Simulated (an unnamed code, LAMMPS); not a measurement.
# Glassy 71P2O5-6Al2O3-18BaO-6Fe2O3 (mol %) (100 atoms) in motion

Aim: follow glassy 71P2O5-6Al2O3-18BaO-6Fe2O3 (mol %) (100 atoms) for a short time with forces from DFT, then look at structure and electrons in the last frame.

Method: Kohn-Sham DFT, LDA, PAW (set soft_2), plane waves, in the unnamed code.

**1. The starting structure**

The cell holds 100 atoms: 24 P, 2 Al, 3 Ba, 2 Fe and 69 O. Cell: a = 11.202 Å, b = 11.202 Å, c = 11.202 Å, α = 90.0°, β = 90.0°, γ = 90.0°. 100 atoms (24 P, 2 Al, 3 Ba, 2 Fe, 69 O) placed at random at 2.81 g/cm³, melted at 4000 K for 10 ps at fixed volume with the Morse and Coulomb pair potential with partial charges (Pedone, Malavasi, Menziani, Cormack and Segre, J. Phys. Chem. B 110, 11780 (2006)). Quenched from 4000 K to 300 K at 10 K/ps and fixed volume, held 10 ps at zero pressure, then minimised at fixed cell.

Limits known from the start: The quench rate of 10 K/ps far exceeds what a furnace or splat quench reaches, so expect more defects and frozen-in strain than in a real sample. The starting topology of bonds comes from the classical model. Without a Hubbard term or exact exchange, open shells on Fe are likely too delocalised. Sampling is at Γ alone, for a cell whose shortest periodic width is 11 Å. Spin–orbit coupling is left out, which matters for the levels of the heavy elements.

**2. How the cell was made**

A classical potential supplies the starting structure, since it reaches far longer times than DFT.

This step: classical MD, Morse and Coulomb pair potential with partial charges (Pedone, Malavasi, Menziani, Cormack and Segre, J. Phys. Chem. B 110, 11780 (2006)) (LAMMPS 22 Jul 2025 - Update 4).

in.lmp reads:

```
# melt-quench of P24Al2Ba3Fe2O69
units metal
atom_style charge
boundary p p p
region box block 0 11.2701 0 11.2701 0 11.2701
create_box 5 box
mass 1 30.9738   # P
mass 2 26.9815   # Al
mass 3 137.3270   # Ba
mass 4 55.8450   # Fe
mass 5 15.9990   # O
create_atoms 1 random 24 29011 NULL overlap 1.5 maxtry 2000
create_atoms 2 random 2 29018 NULL overlap 1.5 maxtry 2000
create_atoms 3 random 3 29025 NULL overlap 1.5 maxtry 2000
create_atoms 4 random 2 29032 NULL overlap 1.5 maxtry 2000
create_atoms 5 random 69 29039 NULL overlap 1.5 maxtry 2000
pair_style hybrid/overlay pedone 5.5 coul/long 8.0
pair_coeff * * coul/long
pair_coeff 1 5 pedone 0.831326 2.585833 1.800790 1   # P-O
pair_coeff 2 5 pedone 0.361581 1.900442 2.164818 0.9   # Al-O
pair_coeff 3 5 pedone 0.065011 1.547596 3.393410 5   # Ba-O
pair_coeff 4 5 pedone 0.418981 1.620376 2.382183 2   # Fe-O
pair_coeff 5 5 pedone 0.042395 1.379316 3.618701 22   # O-O
set type 1 charge 3
set type 2 charge 1.8
set type 3 charge 1.2
set type 4 charge 1.8
set type 5 charge -1.2
kspace_style pppm 1.0e-4
neigh_modify delay 0 every 1 check yes
thermo_style custom step time temp pe press density
thermo_modify norm yes
timestep 0.002
thermo 100
# [... 18 lines left out ...]
thermo 1666
fix md all npt temp 300 300 0.2 iso 0 0 2
run 5000 post no
unfix md
thermo 100
min_style cg
minimize 0 1e-3 2000 20000
write_dump all custom glass.dump id type xs ys zs modify sort id
```

The run is started by

```sh
> lmp -in in.lmp -log none -nocite
```

Numbers of over 12 decimals in the logs are rounded to 6 here.

What it wrote:

```text
LAMMPS (22 Jul 2025 - Update 4)
Created orthogonal box = (0 0 0) to (11.2701 11.2701 11.2701)
Created 24 atoms
Created 2 atoms
Created 3 atoms
Created 2 atoms
Created 69 atoms
PPPM initialization ...
  G vector (1/distance) = 0.37932826
  grid = 12 12 12
  estimated relative force accuracy = 8.7948833e-05
   Step          Time           Temp          PotEng         Press         Density
         0   0              0             -2.9506464      633572.34      2.8129763
        92   0.184          0             -20.780757     -11930.783      2.8129763
Minimization stats:
[... 38 lines left out ...]
    194922   389.844        286.45797     -20.952745      9956.494       2.8960747
    196000   392            318.90336     -20.954756     -8735.8675      2.8648528
   Step          Time           Temp          PotEng         Press         Density
    196000   392            318.90336     -20.954758     -8737.6664      2.8648528
    196019   392.038        318.90336     -20.991315     -4309.4845      2.8648528
Minimization stats:
  Stopping criterion = linesearch alpha is zero
  Energy initial, next-to-last, final =
     -20.9547583323574   -20.991315331328   -20.991315331328
  Force two-norm initial, final = 18.219687 0.94336899
  Iterations, force evaluations = 19 73
```

**3. Single point at the start**

The forces at the start show how far the geometry lies from a minimum of this functional.

input.yaml reads:

```yaml
crystal:
  lattice:
    - [11.20166, 0.0, 0.0]
    - [0.0, 11.20166, 0.0]
    - [0.0, 0.0, 11.20166]
  atoms:
    - { symbol: P, position: [0.1138, 0.52271, 0.06268] }
    - { symbol: P, position: [0.5857, 0.45423, 0.05724] }
    - { symbol: P, position: [0.404, 0.2453, 0.01804] }
    - { symbol: P, position: [0.57892, 0.08022, 0.87954] }
    - { symbol: P, position: [0.84285, 0.5766, 0.3754] }
    - { symbol: P, position: [0.2708, 0.90884, 0.87982] }
    - { symbol: P, position: [0.94002, 0.73738, 0.0877] }
    - { symbol: P, position: [0.71847, 0.04207, 0.11295] }
    - { symbol: P, position: [0.36016, 0.18694, 0.50296] }
    - { symbol: P, position: [0.56099, 0.9525, 0.31972] }
    - { symbol: P, position: [0.89016, 0.837, 0.83698] }
    - { symbol: P, position: [0.97076, 0.05102, 0.69968] }
    - { symbol: P, position: [0.62319, 0.71589, 0.44132] }
    - { symbol: P, position: [0.04286, 0.26146, 0.12876] }
    - { symbol: P, position: [0.75238, 0.2231, 0.7179] }
    - { symbol: P, position: [0.1261, 0.453, 0.79815] }
    - { symbol: P, position: [0.31922, 0.93843, 0.60629] }
    - { symbol: P, position: [0.09534, 0.87492, 0.26816] }
    - { symbol: P, position: [0.77794, 0.46015, 0.85827] }
    - { symbol: P, position: [0.40463, 0.54868, 0.45698] }
    - { symbol: P, position: [0.15291, 0.65086, 0.41231] }
    - { symbol: P, position: [0.6167, 0.29238, 0.48888] }
    - { symbol: P, position: [0.39154, 0.46212, 0.72014] }
    - { symbol: P, position: [0.91692, 0.99853, 0.43826] }
    - { symbol: Al, position: [0.76913, 0.31573, 0.23736] }
    - { symbol: Al, position: [0.28292, 0.0951, 0.23702] }
    - { symbol: Ba, position: [0.38885, 0.7413, 0.1467] }
    - { symbol: Ba, position: [0.56132, 0.75841, 0.77436] }
    - { symbol: Ba, position: [0.05593, 0.32337, 0.43566] }
    - { symbol: Fe, position: [0.93987, 0.62724, 0.63745], spin: -5.0 }
    - { symbol: Fe, position: [0.15549, 0.18048, 0.8762], spin: -5.0 }
    - { symbol: O, position: [0.8426, 0.46064, 0.30798] }
    - { symbol: O, position: [0.3932, 0.50696, 0.58826] }
    - { symbol: O, position: [0.43584, 0.95418, 0.26647] }
    - { symbol: O, position: [0.29013, 0.27712, 0.95428] }
    - { symbol: O, position: [0.57106, 0.04262, 0.41622] }
    - { symbol: O, position: [0.13622, 0.2021, 0.20785] }
    - { symbol: O, position: [0.50914, 0.63665, 0.44401] }
    - { symbol: O, position: [0.52393, 0.00215, 0.78993] }
    - { symbol: O, position: [0.48605, 0.16458, 0.93886] }
    - { symbol: O, position: [0.09475, 0.32321, 0.80339] }
    - { symbol: O, position: [0.03892, 0.51461, 0.71786] }
    - { symbol: O, position: [0.67324, 0.15623, 0.80862] }
    - { symbol: O, position: [0.77368, 0.34508, 0.77643] }
    - { symbol: O, position: [0.37341, 0.17366, 0.12847] }
    - { symbol: O, position: [0.28925, 0.62568, 0.43689] }
    - { symbol: O, position: [0.66858, 0.40597, 0.15106] }
    - { symbol: O, position: [0.64329, 0.9782, 0.20981] }
    - { symbol: O, position: [0.02176, 0.82139, 0.16363] }
    - { symbol: O, position: [0.09026, 0.67168, 0.52943] }
    - { symbol: O, position: [0.64663, 0.03558, 0.99167] }
    - { symbol: O, position: [0.86928, 0.14932, 0.7069] }
    - { symbol: O, position: [0.17048, 0.8244, 0.90517] }
    - { symbol: O, position: [0.71927, 0.63942, 0.37866] }
    - { symbol: O, position: [0.35771, 0.07143, 0.58195] }
    - { symbol: O, position: [0.0436, 0.19706, 0.00982] }
    - { symbol: O, position: [0.48444, 0.35686, 0.03974] }
    - { symbol: O, position: [0.71389, 0.17296, 0.14359] }
    - { symbol: O, position: [0.26903, 0.27318, 0.55167] }
    - { symbol: O, position: [0.94335, 0.9615, 0.79961] }
    - { symbol: O, position: [0.9225, 0.27065, 0.18769] }
    - { symbol: O, position: [0.91734, 0.1312, 0.4198] }
    - { symbol: O, position: [0.01731, 0.6202, 0.08202] }
    - { symbol: O, position: [0.80355, 0.93429, 0.41669] }
    - { symbol: O, position: [0.18985, 0.96045, 0.22462] }
    - { symbol: O, position: [0.75943, 0.86223, 0.84211] }
    - { symbol: O, position: [0.15263, 0.76324, 0.32876] }
    - { symbol: O, position: [0.44881, 0.55585, 0.79616] }
    - { symbol: O, position: [0.92928, 0.78418, 0.95726] }
    - { symbol: O, position: [0.48654, 0.24424, 0.49908] }
    - { symbol: O, position: [0.41197, 0.84906, 0.57082] }
    - { symbol: O, position: [0.01254, 0.94104, 0.35566] }
    - { symbol: O, position: [0.93081, 0.67216, 0.34004] }
    - { symbol: O, position: [0.6917, 0.236, 0.59677] }
    - { symbol: O, position: [0.87294, 0.54507, 0.50569] }
    - { symbol: O, position: [0.66488, 0.45363, 0.94018] }
    - { symbol: O, position: [0.31809, 0.14754, 0.37964] }
    - { symbol: O, position: [0.83991, 0.99179, 0.0983] }
    [... 16 atom lines left out ...]
    - { symbol: O, position: [0.45042, 0.34386, 0.73941] }
    - { symbol: O, position: [0.53629, 0.574, 0.08227] }
    - { symbol: O, position: [0.40755, 0.45186, 0.36713] }
    - { symbol: O, position: [0.68265, 0.27854, 0.37276] }
    - { symbol: O, position: [0.88435, 0.44709, 0.93714] }
    - { symbol: O, position: [0.09109, 0.10046, 0.72398] }
magnetization:
  spin_polarized: true
kpoints:
  mp_grid: { grid: [1, 1, 1] }
hamiltonian:
  xc: lda
scf:
  occupations: { method: fermi_dirac, width: 0.05 }
  lower_state_search: "off"
output:
  forces: true
  stress: true
```

The run is started by

```sh
> dft run input.yaml --threads 4 --pin off --max-ram 15872MiB --backend cpu --events-out ev --progress --plain --runs-dir out
```

What it wrote:

```text
Engine: dft, aarch64-unknown-linux-gnu
Pseudopotentials: kind: paw
Pseudopotential: P, paw, valence charge 5, recommended cutoff 420 eV (normal), P.paw
Pseudopotential: Al, paw, valence charge 3, recommended cutoff 420 eV (normal), Al.paw
Pseudopotential: Ba, paw, valence charge 10, recommended cutoff 420 eV (normal), Ba.paw
Pseudopotential: Fe, paw, valence charge 16, recommended cutoff 420 eV (normal), Fe.paw
Pseudopotential: O, paw, valence charge 6, recommended cutoff 420 eV (normal), O.paw
[... 3 lines on functional and potentials left out ...]
Crystal: 100 atoms, lattice volume = 1405.553 Å³
Basis set: ecut = 420 eV, 27609 PW (Γ)
Bands: 406, of which v1, the nominal top of the filled ones, is band 301 counted from 1 (300 counted from 0)
Symmetry: 1 space group operations
Space group: P1 (ITA 1), of the structure as read, at distance tolerance 1.1e-4 Å
Magnetic group: BNS 1.1 (UNI 1), of the structure as read, at distance tolerance 1.1e-4 Å
k-points: 1
[... 16 lines on functional and potentials left out ...]
Initial density: superposition of atomic densities (chi_scale 0.1, normalization cell, long waves kept (reshape's long-wave potential 0.58 eV rms))
Starting moments: Σ|m| = 10 μB on 2 of 100 sites
Initial wavefunctions: pseudopotential atomic-orbital guess
Functional: x = slater, c = lda
SCF iter   1: F=—  HF=-83079.568447 eV  |F-HF|=—  |Δ(HF+E_count)|=         —  Δρ=1.61e-1 (↑1.61e-1 ↓5.51e-2)  dr2=8.38e2  dr2_m=6.47e1  M=-0.019 μB ∫|m|=0.809 μB  β_m=0.30  ethr=3.10e-3  ⟨swp⟩=12.0  Hψ=5768  notcnv=0  defer=111
preconditioner: auto → Kerker (q_TF=auto, 2.369 Å⁻¹)  [metal: Δε(μ)=0.098 eV  Ē_g=15.029 eV  σ=0.050 eV  W_gap=0.45  n_scr=304 (ndim 8)  ℏωp=23.9 eV  f_vac=0.089  D(μ)=28.18/eV (n_scr^D=170)]
spin=Collinear: Kerker preconditioning applied to the charge; magnetization (m = ρ↑ − ρ↓) channel mixes plain (no charge-response kernel on spin).
SCF iter   2: F=—  HF=-83019.270399 eV  |F-HF|=—  |Δ(HF+E_count)|=    6.03e1  Δρ=5.83e-2 (↑5.83e-2 ↓5.47e-2)  dr2=1.77e2  dr2_m=1.68e0  M=-9.011 μB ∫|m|=9.074 μB  β_m=1.00  ethr=3.10e-3  ⟨swp⟩=8.0  Hψ=3648  notcnv=0  defer=192
SCF iter   3: F=—  HF=-82994.187781 eV  |F-HF|=—  |Δ(HF+E_count)|=    2.51e1  Δρ=2.92e-2 (↑2.92e-2 ↓2.78e-2)  dr2=6.23e1  dr2_m=1.08e0  M=-9.811 μB ∫|m|=9.843 μB  β_m=1.00  ethr=3.10e-3  ⟨swp⟩=5.0  Hψ=1670  notcnv=0  defer=172
SCF iter   4: F=—  HF=-82992.088738 eV  |F-HF|=—  |Δ(HF+E_count)|=    2.10e0  Δρ=1.03e-1 (↑1.03e-1 ↓2.82e-2)  dr2=3.43e2  dr2_m=2.87e1  M=-3.082 μB ∫|m|=3.444 μB  β_m=0.30  ethr=3.10e-3  ⟨swp⟩=3.5  Hψ=1779  notcnv=0  defer=189
SCF iter   5: F=—  HF=-82980.134555 eV  |F-HF|=—  |Δ(HF+E_count)|=    1.20e1  Δρ=2.67e-2 (↑2.67e-2 ↓1.47e-2)  dr2=2.26e1  dr2_m=3.28e0  M=-9.772 μB ∫|m|=9.824 μB  β_m=1.00  ethr=3.10e-3  ⟨swp⟩=4.5  Hψ=1446  notcnv=0  defer=186
SCF iter   6: F=—  HF=-82976.726547 eV  |F-HF|=—  |Δ(HF+E_count)|=    3.41e0  Δρ=1.16e-2 (↑1.16e-2 ↓7.62e-3)  dr2=1.45e1  dr2_m=1.63e-1  M=-9.976 μB ∫|m|=10.034 μB  β_m=1.00  ethr=3.10e-3  ⟨swp⟩=4.0  Hψ=1422  notcnv=0  defer=190
SCF iter   7: F=—  HF=-82976.336095 eV  |F-HF|=—  |Δ(HF+E_count)|=   3.90e-1  Δρ=7.30e-2 (↑7.30e-2 ↓1.54e-2)  dr2=1.38e2  dr2_m=1.45e1  M=-6.420 μB ∫|m|=6.601 μB  β_m=0.30  ethr=2.42e-3  ⟨swp⟩=5.5  Hψ=1917  notcnv=0  defer=191
SCF iter   8: F=—  HF=-82974.397796 eV  |F-HF|=—  |Δ(HF+E_count)|=    1.94e0  Δρ=3.05e-2 (↑3.05e-2 ↓1.58e-2)  dr2=3.83e1  dr2_m=1.84e0  M=-7.935 μB ∫|m|=8.055 μB  β_m=0.30  ethr=2.42e-3  ⟨swp⟩=2.5  Hψ=1231  notcnv=0  defer=191
SCF iter   9: F=—  HF=-82973.417116 eV  |F-HF|=—  |Δ(HF+E_count)|=   9.81e-1  Δρ=2.11e-2 (↑2.11e-2 ↓1.09e-2)  dr2=6.35e0  dr2_m=2.77e0  M=-10.000 μB ∫|m|=10.079 μB  β_m=1.00  ethr=2.42e-3  ⟨swp⟩=4.5  Hψ=1563  notcnv=0  defer=192
SCF iter  10: F=—  HF=-82972.421890 eV  |F-HF|=—  |Δ(HF+E_count)|=   9.95e-1  Δρ=7.47e-3 (↑7.47e-3 ↓5.64e-3)  dr2=3.77e0  dr2_m=6.07e-2  M=-9.968 μB ∫|m|=10.040 μB  β_m=0.30  ethr=1.05e-3  ⟨swp⟩=4.5  Hψ=1418  notcnv=0  defer=193
[...]
spin-set hold released at iteration 15 (site moments contracting): the magnetisation degrees of freedom join the quasi-Newton model from the next iteration; the mixer history was flushed
[...]
preconditioner: auto → Resta (q_TF=auto, 2.369 Å⁻¹)  ε∞=3.3  [insulator: Δε(μ)=0.284 eV  Ē_g=15.741 eV  σ=0.050 eV  W_gap=0.88  n_scr=304 (ndim 8)  ℏωp=23.9 eV  f_vac=0.164  D(μ)=3.04/eV (n_scr^D=6)  ε∞_Penn≈3.3]
spin=Collinear: Resta preconditioning applied to the charge; magnetization (m = ρ↑ − ρ↓) channel mixes plain (no charge-response kernel on spin).
[...]
SCF iter  26: F=—  HF=-82972.347439 eV  |F-HF|=—  |Δ(HF+E_count)|=   7.97e-5  Δρ=2.41e-4 (↑2.41e-4 ↓7.02e-5)  dr2=1.14e-3  dr2_m=1.91e-4  M=-9.925 μB ∫|m|=10.007 μB  β_m=0.28  ethr=8.00e-8  ⟨swp⟩=2.5  Hψ=1225  notcnv=0  defer=193
SCF iter  27: F=—  HF=-82972.347452 eV  |F-HF|=—  |Δ(HF+E_count)|=   1.28e-5  Δρ=2.08e-4 (↑2.08e-4 ↓4.92e-5)  dr2=8.01e-4  dr2_m=1.63e-4  M=-9.933 μB ∫|m|=10.016 μB  β_m=0.29  ethr=8.00e-8  ⟨swp⟩=3.0  Hψ=1223  notcnv=0  defer=193
SCF iter  28: F=—  HF=-82972.347533 eV  |F-HF|=—  |Δ(HF+E_count)|=   8.12e-5  Δρ=1.57e-4 (↑1.57e-4 ↓2.87e-5)  dr2=4.37e-4  dr2_m=9.55e-5  M=-9.946 μB ∫|m|=10.030 μB  β_m=0.10  ethr=8.00e-8  ⟨swp⟩=2.0  Hψ=1084  notcnv=0  defer=193
SCF iter  29: F=—  HF=-82972.347549 eV  |F-HF|=—  |Δ(HF+E_count)|=   1.54e-5  Δρ=3.71e-5 (↑3.71e-5 ↓2.59e-5)  dr2=2.05e-5  dr2_m=8.84e-6  M=-9.956 μB ∫|m|=10.040 μB  β_m=0.34  ethr=7.26e-8  ⟨swp⟩=2.5  Hψ=1229  notcnv=0  defer=193
SCF iter  30: F=—  HF=-82972.345034 eV  |F-HF|=—  |Δ(HF+E_count)|=   2.51e-3  Δρ=3.57e-5 (↑3.57e-5 ↓1.70e-5)  dr2=4.87e-5  dr2_m=3.15e-6  M=-9.963 μB ∫|m|=10.048 μB  β_m=0.34  ethr=3.40e-9  ⟨swp⟩=4.0  Hψ=1327  notcnv=0  defer=193
SCF iter  31: F=—  HF=-82972.345035 eV  |F-HF|=—  |Δ(HF+E_count)|=   9.38e-7  Δρ=1.81e-5 (↑1.81e-5 ↓9.23e-6)  dr2=6.15e-6  dr2_m=1.34e-6  M=-9.961 μB ∫|m|=10.046 μB  β_m=0.67  ethr=3.40e-9  ⟨swp⟩=3.0  Hψ=1086  notcnv=0  defer=193
SCF iter  32: F=—  HF=-82972.345036 eV  |F-HF|=—  |Δ(HF+E_count)|=   3.61e-7  Δρ=8.69e-6 (↑8.69e-6 ↓4.39e-6)  dr2=2.22e-6  dr2_m=1.86e-7  M=-9.961 μB ∫|m|=10.047 μB  β_m=0.61  ethr=1.02e-9  ⟨swp⟩=3.0  Hψ=1111  notcnv=0  defer=193
SCF iter  33: F=—  HF=-82972.345036 eV  |F-HF|=—  |Δ(HF+E_count)|=   3.15e-8  Δρ=8.76e-6 (↑8.76e-6 ↓3.99e-6)  dr2=2.82e-6  dr2_m=1.43e-7  M=-9.962 μB ∫|m|=10.047 μB  β_m=0.52  ethr=3.69e-10  ⟨swp⟩=2.5  Hψ=1085  notcnv=0  defer=193
SCF iter  34: F=—  HF=-82972.345036 eV  |F-HF|=—  |Δ(HF+E_count)|=   2.61e-8  Δρ=3.38e-6 (↑3.38e-6 ↓1.24e-6)  dr2=2.91e-7  dr2_m=2.52e-8  M=-9.961 μB ∫|m|=10.047 μB  β_m=0.42  ethr=3.69e-10  ⟨swp⟩=2.0  Hψ=1069  notcnv=0  defer=193
SCF iter  35: F=-82972.345035 eV  HF=-82972.345035 eV  |F-HF|=3.23e-9  |Δ(HF+E_count)|=   9.95e-9  Δρ=8.85e-7 (↑8.85e-7 ↓3.33e-7)  dr2=2.07e-8  dr2_m=2.31e-9  M=-9.961 μB ∫|m|=10.047 μB  ethr=1.66e-11  ⟨swp⟩=3.0  Hψ=2633  notcnv=0
SCF 1 converged in 35 iterations: F = -82972.345035 eV  dr2 = 2.07e-8
  greatest PAW one-centre occupation: 1.005 electrons in one spin orbital (limit 2), on the Fe atom at site 29 (counted from 0), in its partial waves of l = 1
SCF converged after 35 iterations
Magnetization: -9.9613 μB (296.0193 up, 305.9807 down)
Absolute magnetization: 10.0473 μB (∫|ρ↑−ρ↓|, with the PAW one-centre terms)
Spin contamination: 0.0275 ħ² per cell (⟨S²⟩ above its minimum at these occupations)
Per-site moments (μB) at R_I (Å): [(-0.00011219, 0.613510), (-0.000305129, 0.609733), (-0.00374152, 0.620691), (-4.6068328649034826e-5, 0.605094), (-0.00167769, [...]
Free energy (F): -82972.345035 eV
Harris-Foulkes:  -82972.345035 eV  (|F-HF|=3.23e-9)
Internal energy: -82972.298662 eV  (E = F + TS)
E sigma→0 (E₀):  -82972.321849 eV
Entropy (-TS):   -0.046374 eV (-0.464 meV/atom)
Fermi energy:    4.021511 eV
--- Per-component energies (eV) ---
  E_band       = -4049.244619
  E_kinetic    = 15284.429599
  E_local      = -48358.068307  (includes V_loc(G=0)·N_el)
  E_nonlocal   = 4879.866397
  E_hartree    = 18170.745137
  E_xc         = -7290.992310
  E_vxc        = -8674.476454  (∫ρ·V_xc dr)
  E_paw        = -41839.194426  (= ΣΔE_a)
  E_vpaw       = -3522.659355  (= ΣTr[D̂ρ^β])
  E_aug_tail   = 0.179686  (compensation charges beyond the density's cutoff)
  E_ewald      = -23830.530505
  E_core_change = 11.266069  (= ΣΔE_core)
  E_smearing   = -0.046374  (= −TS)
  E_closure    = 0.000000  (closes the sum)
  Σ components = -82972.345035   (vs F -82972.345035, Δ=0.00e0)
--- Forces (eV/Å), atoms counted from 1 ---
  atom   1  P      2.32582542     0.51130052     0.31769866
  atom   2  P      1.69209571     0.32523267     0.90699596
  atom   3  P     -1.50283639    -0.23997797    -0.32332770
  atom   4  P     -1.35786798    -1.09580001     0.22253352
  atom   5  P      3.43837597     1.83408010    -0.02994273
  atom   6  P     -1.34180591    -1.55154893     0.82854975
  atom   7  P     -4.25859953    -1.73711814     0.93062514
  atom   8  P      3.69337483     1.78187328     1.41585070
  atom   9  P     -2.95679213     0.06539018     0.52614916
  atom  10  P     -1.80836148     4.89382421     1.87256942
  atom  11  P     -3.34086960    -0.87295823    -1.69644455
  atom  12  P      1.70411648    -1.11365546    -0.58667014
  atom  13  P      2.12115177     0.05674049     3.02893374
  atom  14  P     -0.17976886    -1.82936118    -0.88045647
[...]
atom  99  O     -0.62489943    -0.53670553    -0.35224224
  atom 100  O     -0.85476136     0.41787597    -0.24170158
  max |Σ_I F_I| component: 5.08e-4 eV/Å
--- Stress (GPa, compression-positive) ---
       -4.702190       0.519183      -0.083278
        0.519183      -4.537984      -0.095646
       -0.083278      -0.095646      -4.080103
  P = ⅓ Tr σ = -4.4401 GPa (-44.401 kbar)
```

It took 88 s on 4 threads of Arm Neoverse V2, shared host; peak memory 3 GiB.

The run gave:

```yaml
free_energy: -82972.3450 eV
free_energy_per_atom: -829.7234 eV/atom
scf_cycles: 35
pressure: -4.44 GPa
r_m_s_force_component: 1.33 eV/Å
longest_force: 6.1 eV/Å
fermi_energy: 4.022 eV
total_moment: -9.961 μB
absolute_moment: 10.05 μB
```

The r.m.s. force component of 1.3 eV/Å and the pressure of -4.4 GPa set the starting point.

Length of the force by element:

```csv
element,coordination,atoms,mean length of the force (eV/Å),spread,least,most
Al,all,2,0.872,0.032,0.840,0.904
Ba,all,3,0.696,0.0662,0.635,0.788
Fe,all,2,1.28,0.175,1.11,1.45
O,all,69,1.44,0.759,0.384,3.72
P,all,24,3.46,1.52,1.35,6.10
```

[end of part 1 of 3]

[Logs are printed without paths, hosts, clocks, repeated set-up lines and the standing remarks that a program may print on its own settings, such as how far it seeks lower states.]

[Hosts, paths, dates, database ids (printed as entryN), source tags and the programs' standing remarks are cut or masked in the printed files.]
